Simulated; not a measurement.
SnClF3 sheet (P4mm):

```xyz
5
Lattice="4.1976 0.0000 0.0000 4.1976 4.1976 0.0000 0.0000 0.0000 32.1472" Properties=species:S:1:pos:R:3 pbc="T T T"
Sn    0.0000    0.0000    9.8160
Cl    0.0000    0.0000   12.1198
F     4.1976    2.0988    9.7682
F     2.0988    0.0000    9.7682
F     0.0000    0.0000    7.9248
```

Task: How large are the leading components of χ(2) far below the gap, by density functional theory with PBE, without spin-orbit coupling?

Result: By program:

```
component  unnamed, PBE, with local fields (nm·pm/V)
      xxz                                       0.2
      yyz                                       0.2
      zzz                                       0.2
```

Sizes are given without sign. The space group P4mm has no centre of inversion. A semilocal gap that is too small makes χ(2) too large.

Cells made by substitution are models, which may or may not match a known phase.

Run times and hardware (PBE, SnClF3, 5 atoms, cutoff 420 eV), all on 4 threads of Intel Xeon Platinum 8488C (Sapphire Rapids), shared host:

| run | k-mesh | wall time |
| --- | --- | --- |
| cell relaxation | 8×8×1 | 32 s |
| SCF and bands | 9×9×1 | 13 s |
| dielectric response | 9×9×1 | 4.9 min |

[Logs are printed without paths, hosts, clocks, repeated set-up lines and the standing remarks that a program may print on its own settings, such as how far it seeks lower states.]
